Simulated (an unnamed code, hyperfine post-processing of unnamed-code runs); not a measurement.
# Li2FeP2O7: working out a paramagnetic 7Li shift

A spin-polarised calculation (DFT, r2SCAN, plane-wave PAW, default files (PAW set soft_2), collinear spin, scalar-relativistic; the unnamed code) with all Fe moments parallel (S = 2 each) puts a spin density ρ↑ − ρ↓ of 0.001547 e/Å³, counted along the moments, at one Li nucleus (1 Fe through links of 90 to 96° (2)). Take g = 2, spin-only moments and Θ = 0 K (a pure Curie law); γ/2π of 7Li is 16.5483 MHz/T.

**Task.** Find the contact field, the hyperfine constant and the contact shift at 320 K and 270 K, supposing that the crystal is a paramagnet with these local moments at both.

1. A spin density ρ_s carries a moment density μB ρ_s, and the contact field is B_c = (2μ₀/3) μB ρ_s. For 1 e/Å³ that is 7.769 T, so B_c = 0.01202 T.

2. With H = A S·I summed over the ions, A = γB_c/(2πS) = 16.5483 × 0.01202 / 2 = 0.0995 MHz.

3. In a field B0 the paramagnet reaches only a fraction of saturation, M/M_sat = g μB (S + 1) B0 / [3 k_B (T − Θ)]. At 320 K this is 4.1982e-03 per tesla, or 4.91 % at 11.7 T.

4. The shift is that fraction of B_c over B0, so B0 drops out: δ = 0.01202 × 4.1982e-03 × 10⁶ = 50 ppm at 320 K.

5. At 270 K it scales by (320 − Θ)/(270 − Θ) = 1.185, to 60 ppm.

6. The sign says that the spin at the nucleus is parallel to the Fe moments, as where half-filled orbitals delocalise onto the site. Over this level and the 2 others of the session's ladder with the same moment and an open gap (any hybrids aside), the field runs from 0.0120 to 0.0204 T. Spin flips in this cell gave a rough Θ of -51 K, not relied on, which would scale the first shift by 0.86. Orbital and pseudocontact parts are not included.

The run (unnamed code, SCF and fields at the nuclei, r2SCAN, spin-polarised, Li2FeP2O7, 24 atoms, k-mesh 5×5×4, cutoff 500 eV) took 1.9 min on 4 threads of Intel Xeon Platinum 8488C (Sapphire Rapids), shared host.

[Hosts, paths, dates, database ids (printed as entryN), source tags and the programs' standing remarks are cut or masked in the printed files.]
